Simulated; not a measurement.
**Gd (Gadolinium): parallel and opposed starts**

Does Gd (Gadolinium) prefer parallel or opposed moments?

Method: PBEsol with U = 6 eV on Gd f; plane-wave spin-polarised DFT, collinear, default PAW files, self-consistent single point.

## (1) Set-up

The structure is hexagonal, space group P6_3/mmc (No. 194). The conventional cell has a = 3.636 Å, b = 3.636 Å, c = 5.783 Å, α = 90.00°, β = 90.00°, γ = 120.00°. Gd has 12 Gd at 3.57 to 3.64 Å nearest.

## (2) Start 1: ferro ++

The density is converged from the given moments; the state reached depends on that start.

All moments start parallel, the simplest order.

input.yaml reads:

```yaml
crystal:
  lattice:
    - [3.636, 0.0, 0.0]
    - [-1.818, 3.1488683682, 0.0]
    - [0.0, 0.0, 5.7826]
  atoms:
    - { symbol: Gd, position: [0.3333333333, 0.6666666667, 0.25], spin: 7.0 }
    - { symbol: Gd, position: [0.6666666667, 0.3333333333, 0.75], spin: 7.0 }
magnetization:
  spin_polarized: true
kpoints:
  mp_grid: { grid: [12, 12, 8] }
hamiltonian:
  xc: pbesol
  hubbard: { sites: [{ species: Gd, l: f, u_eff: 6.0 }] }
scf:
  occupations: { method: fermi_dirac, width: 0.15 }
  lower_state_search: "off"
checkpoint:
  write: ground.run
  compress: false
  write_wavefunctions: false
  write_every: 100000
```

Run with:

```
$ dft run input.yaml --threads 4 --pin off --max-ram 8192MiB --backend cpu --events-out ev --progress --plain --runs-dir out
```

Planned after this: order 2, typed as antiferro +−; order 3, typed as antiferro q=(0,0,1/2) +−+−; start 4: antiferro q=(0,1/2,0) +−+−; run 5 (antiferro q=(0,1/2,1/2) +−+−); order 6, typed as antiferro q=(0,1/2,0) +−−+; the states side by side; check by the couplings. Settings of the main run: cutoff 420 eV, 12×12×8 k-mesh, Fermi-Dirac occupations, smearing width 0.15 eV, search for lower states off, start orbitals atoms.

Before running: what should come out for the largest site moment in that state?

The site moments add up to 14.90 μB, near the cell's 15.46 μB; the rest lies between the atoms. Of the runs that finished, the ferromagnetic state from the start «ferro ++» lies lowest, with moments up to 7.45 μB, 8.7 meV a magnetic atom below the next, an antiferromagnetic state. The moments on Gd change by no more than 3 % between the orders, so they keep their size.

- lowest state found: ferromagnetic (started as ferro ++)
- largest site moment in that state: 7.45 μB
- net moment a cell in that state: 15.5 μB
- next state: antiferromagnetic, 8.73 meV a magnetic atom higher

The couplings rank the orders otherwise than the self-consistent runs; why was not tested. These are free energies at a smearing of 0.15 eV; extrapolated to zero width the step to the next state is 17.2 meV a magnetic atom.

Wall times in the study that this comes from, which may hold more runs than are used here (PBEsol+U, spin-polarised, Gd, cutoff 420 eV), all on 4 threads of Arm Neoverse V1, shared host:

| run | atoms | k-mesh | runs | wall time |
| --- | --- | --- | --- | --- |
| SCF | 2 | 12×12×8 | 2 | 15 to 36 s each |
| SCF | 4 | 12×12×4 | 1 | 30 s |
| SCF | 4 | 12×6×8 | 2 | 1.7 min each |
| SCF | 4 | 14×7×14 | 1 | 2.5 min |
| SCF, exchange couplings and bands, from a saved state | 2 | 12×12×8 | 1 | 30 min |

Each time is that of one step. Some steps read the files of earlier runs, which need not all be listed here.

[Logs and program files are shortened in this print: banners, set-up blocks, solver, clock and traceback lines can be left out without a mark of their own.]

[Logs are printed without paths, hosts, clocks, repeated set-up lines and the standing remarks that a program may print on its own settings, such as how far it seeks lower states.]

[Hosts, paths, dates, database ids (printed as entryN), source tags and the programs' standing remarks are cut or masked in the printed files.]

[Where a cell is said to come from a database of computed structures, the database is the Materials Project.]
